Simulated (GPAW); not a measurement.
## Ni K-edge XANES of NiSe (Sederholmite, P6_3/mmc)

Aim: the near-edge shape at the Ni K edge of NiSe (Sederholmite, P6_3/mmc), and what the core hole does to it.

Program: GPAW 26.7.0. Level of theory: X-ray absorption from dipole matrix elements to empty bands, plane-wave PAW LDA. Results are calculated unless marked as measured.

Report form: the programs' logs are mostly left out.

### 1. Set-up

The structure is hexagonal, space group P6_3/mmc (No. 194). The conventional cell has a = 3.661 Å, b = 3.661 Å, c = 5.356 Å, α = 90.00°, β = 90.00°, γ = 120.00°. Se has 6 Ni at 2.50 Å nearest. Ni has 6 Se at 2.50 Å and 2 Ni at 2.68 Å nearest. Farther neighbours and most contacts between anions are not listed.

Coordinates:

```
Se Ni
1.0
     3.66130    0.00000    0.00000
    -1.83065    3.17078    0.00000
     0.00000    0.00000    5.35620
Se Ni
2 2
Cartesian
  1.8307 1.0569 4.0171
  0.0000 2.1139 1.3391
  0.0000 0.0000 2.6781
  0.0000 0.0000 0.0000
```

### 2. The field without a hole

A plain self-consistent run shows whether there is a gap and which moments survive; both decide the set-up of the core-hole run.

scf.py

```python
import numpy as np
from ase import Atoms
from ase.parallel import parprint, paropen
from gpaw import GPAW, PW, FermiDirac, Mixer, MixerDif, setup_paths
from gpaw.test import gen
setup_paths.insert(0, '.')
gen('Ni', name='nch1s', xcname='LDA', corehole=(1, 0, 0), write_xml=True)
from gpaw.mpi import world
world.barrier()

atoms = Atoms('Se2Ni2',
    cell=[[3.6613, 0, 0],
     [-1.83065, 3.17077881, 0],
     [0, 0, 5.3562]],
    scaled_positions=[[0.66666667, 0.33333333, 0.75],
     [0.33333333, 0.66666667, 0.25],
     [0, 0, 0.5],
     [0, 0, 0]],
    magmoms=[0.0, 0.0, 2.0, 2.0],
    pbc=True)
atoms.calc = calc = GPAW(legacy_gpaw=True, mode=PW(430, force_complex_dtype=True), xc='LDA', setups={2: 'nch1s'},
    kpts={'size': (8, 8, 5), 'gamma': True}, occupations=FermiDirac(0.05),
    charge=0, mixer=MixerDif(0.05, 8, 50), maxiter=150,
    convergence={'density': 0.0001, 'eigenstates': 1e-6}, txt='scf.txt')
energy = atoms.get_potential_energy() + calc.get_reference_energy()
ef = calc.get_fermi_level()
out = dict(energy=energy, fermi=ef, forces=atoms.get_forces().tolist(), magmoms=atoms.get_magnetic_moments().tolist())
parprint(f'all-electron energy {energy:.4f} eV, Fermi level {ef:.4f} eV')
ev = np.array([[calc.get_eigenvalues(k, s) for k in range(len(calc.get_ibz_k_points()))] for s in range(calc.get_number_of_spins())])
out['homo'], out['lumo'], out['counts'] = ev[ev < ef].max(), ev[ev > ef].min(), sorted(set((ev < ef).sum((0, 2)).tolist()))
out['filled'] = (ev[:, 0] < ef).sum(1).tolist()
import json
with paropen('out.json', 'w') as f:
    json.dump(out, f)
```

Command:

```console
$ OMP_NUM_THREADS=1 mpirun -n 4 gpaw python scf.py
```

Run time: 14 s. Hardware: 4 MPI ranks of AMD EPYC 9R14 (Zen 4), shared host; peak memory 0.24 GiB; 55 s of CPU time.

The mesh shows no gap, so the system is treated as a metal and the core electron is put at the Fermi level (neutral cell).

### 3. Spectrum without a core hole, Ni atom 3

Without a hole the spectrum is the empty density of states of the right symmetry on the absorber, weighted by matrix elements. It needs only the small cell and serves as the baseline. The data set with a hole of occupation 0 only carries the core orbital.

The absorber has 6 Se at 2.50 Å (octahedral, site symmetry -3m).

xas.py

```python
import numpy as np
from ase import Atoms
from ase.parallel import parprint, paropen
from gpaw import GPAW, PW, FermiDirac, Mixer, MixerDif, setup_paths
from gpaw.test import gen
setup_paths.insert(0, '.')
gen('Ni', name='nch1s', xcname='LDA', corehole=(1, 0, 0), write_xml=True)
from gpaw.mpi import world
world.barrier()

atoms = Atoms('Se2Ni2',
    cell=[[3.6613, 0, 0],
     [-1.83065, 3.17077881, 0],
     [0, 0, 5.3562]],
    scaled_positions=[[0.66666667, 0.33333333, 0.75],
     [0.33333333, 0.66666667, 0.25],
     [0, 0, 0.5],
     [0, 0, 0]],
    magmoms=[0.0, 0.0, 2.0, 2.0],
    pbc=True)
atoms.calc = calc = GPAW(legacy_gpaw=True, mode=PW(430, force_complex_dtype=True), xc='LDA', setups={2: 'nch1s'},
    kpts={'size': (11, 11, 7), 'gamma': True}, occupations=FermiDirac(0.1),
    charge=0, mixer=MixerDif(0.05, 8, 50), maxiter=150,
    convergence={'density': 0.0001, 'eigenstates': 1e-6}, txt='scf.txt')
energy = atoms.get_potential_energy() + calc.get_reference_energy()
ef = calc.get_fermi_level()
out = dict(energy=energy, fermi=ef, forces=atoms.get_forces().tolist(), magmoms=atoms.get_magnetic_moments().tolist())
parprint(f'all-electron energy {energy:.4f} eV, Fermi level {ef:.4f} eV')
ev = np.array([[calc.get_eigenvalues(k, s) for k in range(len(calc.get_ibz_k_points()))] for s in range(calc.get_number_of_spins())])
out['homo'], out['lumo'], out['counts'] = ev[ev < ef].max(), ev[ev > ef].min(), sorted(set((ev < ef).sum((0, 2)).tolist()))
out['filled'] = (ev[:, 0] < ef).sum(1).tolist()

from ase.units import Ha
from gpaw.xas import dipole_matrix_elements
nb = int(calc.get_number_of_electrons() / 2) + 50
top, nb = nb, nb + 8 + nb // 12
nscf = calc.fixed_density(kpts={'size': (5, 5, 3), 'gamma': True}, nbands=nb,
    convergence={'bands': top, 'eigenstates': 5e-3}, maxiter=60, txt='nscf.txt')
cell = atoms.cell.array
ops = [cell.T @ U.T @ np.linalg.inv(cell.T) for U in nscf.wfs.kd.symmetry.op_scc]
E = np.arange(-25, 34, 0.1)
fwhm = np.interp(E, [4, 25], [1.44, 3.5])
Y, X, zero, highest = 0, 0, 1e9, 1e9
for spin in range(nscf.get_number_of_spins()):
    wfs = nscf.wfs
    mine = wfs.bd.get_slice()  # this rank's bands
    A = dipole_matrix_elements(wfs.setups[2])
    eps = np.zeros((wfs.kd.nibzkpts, nb))
    d = np.zeros((3, A.shape[1], wfs.kd.nibzkpts, nb), complex)
    for kpt in wfs.kpt_u:
        if kpt.s == spin and 2 in kpt.P_ani:
            eps[kpt.k, mine] = kpt.eps_n * Ha
            d[:, :, kpt.k, mine] = (kpt.weight * wfs.nspins / 2) ** 0.5 * np.inner(A, kpt.P_ani[2])
    world.sum(eps)
    world.sum(d)
    T = np.einsum('amkn,bmkn->abkn', d, d.conj()).real
    T = sum(np.einsum('ai,ijkn,bj->abkn', R, T, R) for R in ops) / len(ops)
    empty = eps > ef
    zero, highest = min(zero, eps[empty].min()), min(highest, eps[:, top - 1].min())
    lines = [(eps, T, empty)] if spin == 0 else lines + [(eps, T, empty)]
for eps, T, empty in lines:
    f = np.einsum('aakn->akn', T).reshape(3, -1)
    x = eps.ravel() - zero
    w = np.interp(x, E, fwhm) / 2.35482
    g = np.exp(-0.5 * ((E[:, None] - x) / w) ** 2) / (w * (2 * np.pi) ** 0.5)
    Y = Y + (f * empty.ravel()) @ g.T
    X = X + (f * ~empty.ravel()) @ g.T
out.update(E=E.round(2).tolist(), xas=Y.tolist(), xes=X.tolist(), zero=zero, valid=highest - zero, nk=len(eps), nb=nb)
for i in range(0, len(E), 10):
    parprint(f'{E[i]:7.2f}', *(f'{v:10.3e}' for v in Y[:, i]))
import json
with paropen('out.json', 'w') as f:
    json.dump(out, f)
```

Command:

```console
$ OMP_NUM_THREADS=1 mpirun -n 4 gpaw python xas.py
```

It took 30 s on 4 MPI ranks; peak memory 0.31 GiB.

The Ni K spectrum, Ni atom 3, no core hole (energy from the lowest empty level; intensity scaled to a mean of 1 over the first 20 eV; polarised curves are means over the symmetry-equivalent atoms):

| E (eV) | isotropic | ε ⊥ c | ε ∥ c |
| --- | --- | --- | --- |
| -2.00 | 0.00 | 0.00 | 0.00 |
| -1.25 | 0.02 | 0.02 | 0.01 |
| -0.50 | 0.12 | 0.13 | 0.11 |
| 0.25 | 0.26 | 0.28 | 0.22 |
| 1.00 | 0.17 | 0.19 | 0.14 |
| 1.75 | 0.06 | 0.06 | 0.05 |
| 2.50 | 0.08 | 0.09 | 0.07 |
| 3.25 | 0.20 | 0.18 | 0.24 |
| 4.00 | 0.48 | 0.40 | 0.63 |
| 4.75 | 0.64 | 0.60 | 0.71 |
| 5.50 | 0.80 | 0.89 | 0.62 |
| 6.25 | 1.34 | 1.38 | 1.26 |
| 7.00 | 1.84 | 1.80 | 1.91 |
| 7.75 | 1.90 | 1.97 | 1.75 |
| 8.50 | 1.39 | 1.46 | 1.26 |
| 9.25 | 0.94 | 0.90 | 1.02 |
| 10.00 | 0.98 | 0.89 | 1.16 |
| 10.75 | 1.20 | 1.16 | 1.28 |
| 11.50 | 1.25 | 1.29 | 1.15 |
| 12.25 | 1.21 | 1.30 | 1.03 |
| 13.00 | 1.23 | 1.30 | 1.09 |
| 13.75 | 1.25 | 1.26 | 1.21 |
| 14.50 | 1.20 | 1.19 | 1.23 |
| 15.25 | 1.17 | 1.18 | 1.16 |
| 16.00 | 1.21 | 1.24 | 1.16 |
| 16.75 | 1.25 | 1.24 | 1.26 |
| 17.50 | 1.23 | 1.17 | 1.36 |
| 18.25 | 1.20 | 1.12 | 1.36 |
| 19.00 | 1.20 | 1.14 | 1.32 |
| 19.75 | 1.20 | 1.16 | 1.26 |
| 20.50 | 1.14 | 1.13 | 1.17 |
| 21.25 | 1.03 | 1.02 | 1.05 |
| 22.00 | 0.93 | 0.92 | 0.95 |
| 22.75 | 0.93 | 0.93 | 0.92 |
| 23.50 | 1.03 | 1.06 | 0.97 |
| 24.25 | 1.15 | 1.20 | 1.06 |
| 25.00 | 1.20 | 1.24 | 1.11 |
| 25.75 | 1.15 | 1.18 | 1.08 |
| 26.50 | 1.04 | 1.06 | 1.00 |
| 27.25 | 0.93 | 0.93 | 0.92 |
| 28.00 | 0.84 | 0.83 | 0.87 |
| 28.75 | 0.80 | 0.76 | 0.88 |
| 29.50 | 0.80 | 0.74 | 0.91 |
| 30.25 | 0.84 | 0.78 | 0.96 |
| 31.00 | 0.91 | 0.86 | 0.99 |
| 31.75 | 0.98 | 0.97 | 1.01 |

Main maxima below 30 eV (height): 0.3 eV (0.26), 7.5 eV (1.95), 11.3 eV (1.25), 13.6 eV (1.25), 16.9 eV (1.25) and 25.0 eV (1.20). A K edge sees empty p states. The first eV above the zero hold little dipole weight, as the lowest empty bands are of d character; the main edge, of 4p character, rises through 0.6 near 4 eV above the zero.

The same matrix elements for filled bands give the Ni K emission of Ni atom 3 (ground-state approximation; energy from the lowest empty level, largest value 1):

| E (eV) | emission |
| --- | --- |
| -24.00 | 0.00 |
| -23.25 | 0.00 |
| -22.50 | 0.00 |
| -21.75 | 0.00 |
| -21.00 | 0.00 |
| -20.25 | 0.00 |
| -19.50 | 0.00 |
| -18.75 | 0.00 |
| -18.00 | 0.00 |
| -17.25 | 0.00 |
| -16.50 | 0.00 |
| -15.75 | 0.02 |
| -15.00 | 0.09 |
| -14.25 | 0.23 |
| -13.50 | 0.22 |
| -12.75 | 0.07 |
| -12.00 | 0.01 |
| -11.25 | 0.00 |
| -10.50 | 0.00 |
| -9.75 | 0.00 |
| -9.00 | 0.00 |
| -8.25 | 0.01 |
| -7.50 | 0.11 |
| -6.75 | 0.32 |
| -6.00 | 0.48 |
| -5.25 | 0.68 |
| -4.50 | 0.94 |
| -3.75 | 0.89 |
| -3.00 | 0.39 |
| -2.25 | 0.20 |
| -1.50 | 0.32 |
| -0.75 | 0.36 |
| 0.00 | 0.16 |
| 0.75 | 0.03 |
| 1.50 | 0.00 |
| 2.25 | 0.00 |
| 3.00 | 0.00 |

Emission maxima: -13.8 eV (0.26), -4.2 eV (1.00) and -1.0 eV (0.38).

### 4. Supercell without a hole, the energy reference

The photon energy needs a difference of total energies, so the cell and mesh of the coming hole run are first run without a hole.

Changes to scf.py since step 2:

```diff
@@ -10,14 +10,22 @@
 
-atoms = Atoms('Se2Ni2',
-    cell=[[3.6613, 0, 0],
-     [-1.83065, 3.17077881, 0],
-     [0, 0, 5.3562]],
-    scaled_positions=[[0.66666667, 0.33333333, 0.75],
-     [0.33333333, 0.66666667, 0.25],
-     [0, 0, 0.5],
-     [0, 0, 0]],
-    magmoms=[0.0, 0.0, 2.0, 2.0],
+atoms = Atoms('Se6Ni6',
+    cell=[[-5.49195, 3.17077881, 0],
+     [-5.49195, -3.17077881, 0],
+     [3.6613, 0, 5.3562]],
+    scaled_positions=[[0.25, 0.91666667, 0.75],
+     [0.58333333, 0.25, 0.75],
+     [0.91666667, 0.58333333, 0.75],
+     [0.41666667, 0.75, 0.25],
+     [0.75, 0.08333333, 0.25],
+     [0.08333333, 0.41666667, 0.25],
+     [0.16666667, 0.16666667, 0.5],
+     [0.5, 0.5, 0.5],
+     [0.83333333, 0.83333333, 0.5],
+     [0, 0, 0],
+     [0.33333333, 0.33333333, 0],
+     [0.66666667, 0.66666667, 0]],
+    magmoms=[0.0, 0.0, 0.0, 0.0, 0.0, 0.0, 2.0, 2.0, 2.0, 2.0, 2.0, 2.0],
     pbc=True)
-atoms.calc = calc = GPAW(legacy_gpaw=True, mode=PW(430, force_complex_dtype=True), xc='LDA', setups={2: 'nch1s'},
-    kpts={'size': (8, 8, 5), 'gamma': True}, occupations=FermiDirac(0.05),
+atoms.calc = calc = GPAW(legacy_gpaw=True, mode=PW(430, force_complex_dtype=True), xc='LDA', setups={6: 'nch1s'},
+    kpts={'size': (3, 3, 3), 'gamma': True}, occupations=FermiDirac(0.1),
     charge=0, mixer=MixerDif(0.05, 8, 50), maxiter=150,
```

Command:

```console
$ OMP_NUM_THREADS=1 mpirun -n 4 gpaw python scf.py
```

Run time: 52 s. Hardware: 4 MPI ranks; peak memory 0.46 GiB.

Reference energy: -643985.039 eV with the cores included.

### 5. Spectrum with XCH, Ni atom 3

The holes are 6.3 Å apart. In GPAW the data set carries the hole's charge, so charge=0 means a charged cell and charge=-1 a neutral one. The excited electron is kept in the cell, where it fills the lowest empty states and screens the hole. After the field has converged, empty bands are computed with the density fixed and the dipole matrix elements are summed.

Changes to xas.py since step 3:

```diff
@@ -6,3 +6,3 @@
 setup_paths.insert(0, '.')
-gen('Ni', name='nch1s', xcname='LDA', corehole=(1, 0, 0), write_xml=True)
+gen('Ni', name='fch1s', xcname='LDA', corehole=(1, 0, 1), write_xml=True)
 from gpaw.mpi import world
@@ -10,15 +10,23 @@
 
-atoms = Atoms('Se2Ni2',
-    cell=[[3.6613, 0, 0],
-     [-1.83065, 3.17077881, 0],
-     [0, 0, 5.3562]],
-    scaled_positions=[[0.66666667, 0.33333333, 0.75],
-     [0.33333333, 0.66666667, 0.25],
-     [0, 0, 0.5],
-     [0, 0, 0]],
-    magmoms=[0.0, 0.0, 2.0, 2.0],
+atoms = Atoms('Se6Ni6',
+    cell=[[-5.49195, 3.17077881, 0],
+     [-5.49195, -3.17077881, 0],
+     [3.6613, 0, 5.3562]],
+    scaled_positions=[[0.25, 0.91666667, 0.75],
+     [0.58333333, 0.25, 0.75],
+     [0.91666667, 0.58333333, 0.75],
+     [0.41666667, 0.75, 0.25],
+     [0.75, 0.08333333, 0.25],
+     [0.08333333, 0.41666667, 0.25],
+     [0.16666667, 0.16666667, 0.5],
+     [0.5, 0.5, 0.5],
+     [0.83333333, 0.83333333, 0.5],
+     [0, 0, 0],
+     [0.33333333, 0.33333333, 0],
+     [0.66666667, 0.66666667, 0]],
+    magmoms=[0.0, 0.0, 0.0, 0.0, 0.0, 0.0, 2.0, 2.0, 2.0, 2.0, 2.0, 2.0],
     pbc=True)
-atoms.calc = calc = GPAW(legacy_gpaw=True, mode=PW(430, force_complex_dtype=True), xc='LDA', setups={2: 'nch1s'},
-    kpts={'size': (11, 11, 7), 'gamma': True}, occupations=FermiDirac(0.1),
-    charge=0, mixer=MixerDif(0.05, 8, 50), maxiter=150,
+atoms.calc = calc = GPAW(legacy_gpaw=True, mode=PW(430, force_complex_dtype=True), xc='LDA', setups={6: 'fch1s'},
+    kpts={'size': (3, 3, 3), 'gamma': True}, occupations=FermiDirac(0.1),
+    charge=-1, mixer=MixerDif(0.05, 8, 50), maxiter=150,
     convergence={'density': 0.0001, 'eigenstates': 1e-6}, txt='scf.txt')
@@ -34,5 +42,5 @@
 from gpaw.xas import dipole_matrix_elements
-nb = int(calc.get_number_of_electrons() / 2) + 50
+nb = int(calc.get_number_of_electrons() / 2) + 144
 top, nb = nb, nb + 8 + nb // 12
-nscf = calc.fixed_density(kpts={'size': (5, 5, 3), 'gamma': True}, nbands=nb,
+nscf = calc.fixed_density(kpts={'size': (4, 4, 4), 'gamma': True}, nbands=nb,
     convergence={'bands': top, 'eigenstates': 5e-3}, maxiter=60, txt='nscf.txt')
@@ -40,3 +48,3 @@
 ops = [cell.T @ U.T @ np.linalg.inv(cell.T) for U in nscf.wfs.kd.symmetry.op_scc]
-E = np.arange(-25, 34, 0.1)
+E = np.arange(-6, 34, 0.1)
 fwhm = np.interp(E, [4, 25], [1.44, 3.5])
@@ -46,3 +54,3 @@
     mine = wfs.bd.get_slice()  # this rank's bands
-    A = dipole_matrix_elements(wfs.setups[2])
+    A = dipole_matrix_elements(wfs.setups[6])
     eps = np.zeros((wfs.kd.nibzkpts, nb))
@@ -50,5 +58,5 @@
     for kpt in wfs.kpt_u:
-        if kpt.s == spin and 2 in kpt.P_ani:
+        if kpt.s == spin and 6 in kpt.P_ani:
             eps[kpt.k, mine] = kpt.eps_n * Ha
-            d[:, :, kpt.k, mine] = (kpt.weight * wfs.nspins / 2) ** 0.5 * np.inner(A, kpt.P_ani[2])
+            d[:, :, kpt.k, mine] = (kpt.weight * wfs.nspins / 2) ** 0.5 * np.inner(A, kpt.P_ani[6])
     world.sum(eps)
```

Command:

```console
$ OMP_NUM_THREADS=1 mpirun -n 4 gpaw python xas.py
```

The job ended after 3.1 min (4 MPI ranks; peak memory 0.91 GiB).

The Ni K spectrum, Ni atom 3, excited-electron core hole (neutral cell) (energy from the lowest empty level; intensity scaled to a mean of 1 over the first 20 eV; polarised curves are means over the symmetry-equivalent atoms):

| E (eV) | isotropic | ε ⊥ c | ε ∥ c |
| --- | --- | --- | --- |
| -2.0 | 0.00 | 0.00 | 0.00 |
| -1.5 | 0.00 | 0.00 | 0.00 |
| -1.0 | 0.02 | 0.02 | 0.02 |
| -0.5 | 0.07 | 0.07 | 0.07 |
| 0.0 | 0.15 | 0.15 | 0.15 |
| 0.5 | 0.20 | 0.20 | 0.20 |
| 1.0 | 0.16 | 0.17 | 0.15 |
| 1.5 | 0.09 | 0.09 | 0.08 |
| 2.0 | 0.05 | 0.05 | 0.04 |
| 2.5 | 0.07 | 0.07 | 0.07 |
| 3.0 | 0.17 | 0.17 | 0.16 |
| 3.5 | 0.33 | 0.31 | 0.37 |
| 4.0 | 0.54 | 0.47 | 0.67 |
| 4.5 | 0.70 | 0.62 | 0.87 |
| 5.0 | 0.87 | 0.83 | 0.93 |
| 5.5 | 1.11 | 1.16 | 1.01 |
| 6.0 | 1.43 | 1.54 | 1.22 |
| 6.5 | 1.72 | 1.82 | 1.52 |
| 7.0 | 1.86 | 1.90 | 1.77 |
| 7.5 | 1.81 | 1.81 | 1.80 |
| 8.0 | 1.63 | 1.63 | 1.65 |
| 8.5 | 1.43 | 1.43 | 1.42 |
| 9.0 | 1.24 | 1.24 | 1.23 |
| 9.5 | 1.10 | 1.10 | 1.11 |
| 10.0 | 1.04 | 1.01 | 1.09 |
| 10.5 | 1.03 | 1.00 | 1.11 |
| 11.0 | 1.08 | 1.05 | 1.12 |
| 11.5 | 1.13 | 1.14 | 1.11 |
| 12.0 | 1.17 | 1.21 | 1.10 |
| 12.5 | 1.19 | 1.24 | 1.10 |
| 13.0 | 1.18 | 1.23 | 1.10 |
| 13.5 | 1.18 | 1.22 | 1.11 |
| 14.0 | 1.20 | 1.23 | 1.13 |
| 14.5 | 1.23 | 1.27 | 1.15 |
| 15.0 | 1.25 | 1.29 | 1.18 |
| 15.5 | 1.26 | 1.28 | 1.21 |
| 16.0 | 1.23 | 1.23 | 1.24 |
| 16.5 | 1.19 | 1.15 | 1.27 |
| 17.0 | 1.13 | 1.06 | 1.28 |
| 17.5 | 1.08 | 0.99 | 1.27 |
| 18.0 | 1.05 | 0.97 | 1.23 |
| 18.5 | 1.05 | 0.97 | 1.19 |
| 19.0 | 1.06 | 1.01 | 1.15 |
| 19.5 | 1.07 | 1.04 | 1.12 |
| 20.0 | 1.07 | 1.06 | 1.10 |
| 20.5 | 1.06 | 1.06 | 1.07 |
| 21.0 | 1.05 | 1.05 | 1.04 |
| 21.5 | 1.02 | 1.04 | 1.00 |
| 22.0 | 1.00 | 1.02 | 0.96 |
| 22.5 | 0.99 | 1.01 | 0.93 |
| 23.0 | 0.97 | 1.00 | 0.91 |
| 23.5 | 0.97 | 0.99 | 0.91 |
| 24.0 | 0.96 | 0.98 | 0.91 |
| 24.5 | 0.96 | 0.98 | 0.92 |
| 25.0 | 0.96 | 0.97 | 0.93 |
| 25.5 | 0.96 | 0.96 | 0.94 |
| 26.0 | 0.95 | 0.95 | 0.95 |
| 26.5 | 0.93 | 0.93 | 0.93 |
| 27.0 | 0.91 | 0.90 | 0.91 |
| 27.5 | 0.87 | 0.87 | 0.89 |
| 28.0 | 0.84 | 0.83 | 0.86 |
| 28.5 | 0.82 | 0.80 | 0.84 |
| 29.0 | 0.80 | 0.78 | 0.83 |
| 29.5 | 0.79 | 0.78 | 0.82 |
| 30.0 | 0.79 | 0.78 | 0.81 |
| 30.5 | 0.79 | 0.78 | 0.82 |
| 31.0 | 0.81 | 0.79 | 0.84 |
| 31.5 | 0.82 | 0.80 | 0.86 |
| 32.0 | 0.83 | 0.81 | 0.88 |

Main maxima below 30 eV (height): 0.5 eV (0.20), 7.1 eV (1.86) and 15.3 eV (1.26). A K edge sees empty p states, which here mix into the lowest empty bands, so that weight starts at the zero.

The total-energy difference is 8311.70 eV.

(Continued in part 2 of 2.)

[Logs are printed without paths, hosts, clocks, repeated set-up lines and the standing remarks that a program may print on its own settings, such as how far it seeks lower states.]

[Hosts, paths, dates, database ids (printed as entryN), source tags and the programs' standing remarks are cut or masked in the printed files.]

[Lists of maxima count a maximum above −3 eV only where it reaches 4 % of the highest in the window and stands out from its surroundings by 2 % of it (1.5 % where it reaches 55 %); shoulders and weaker maxima are passed over, and of the rest the first, up to two pre-edge ones and the few strongest are named.]
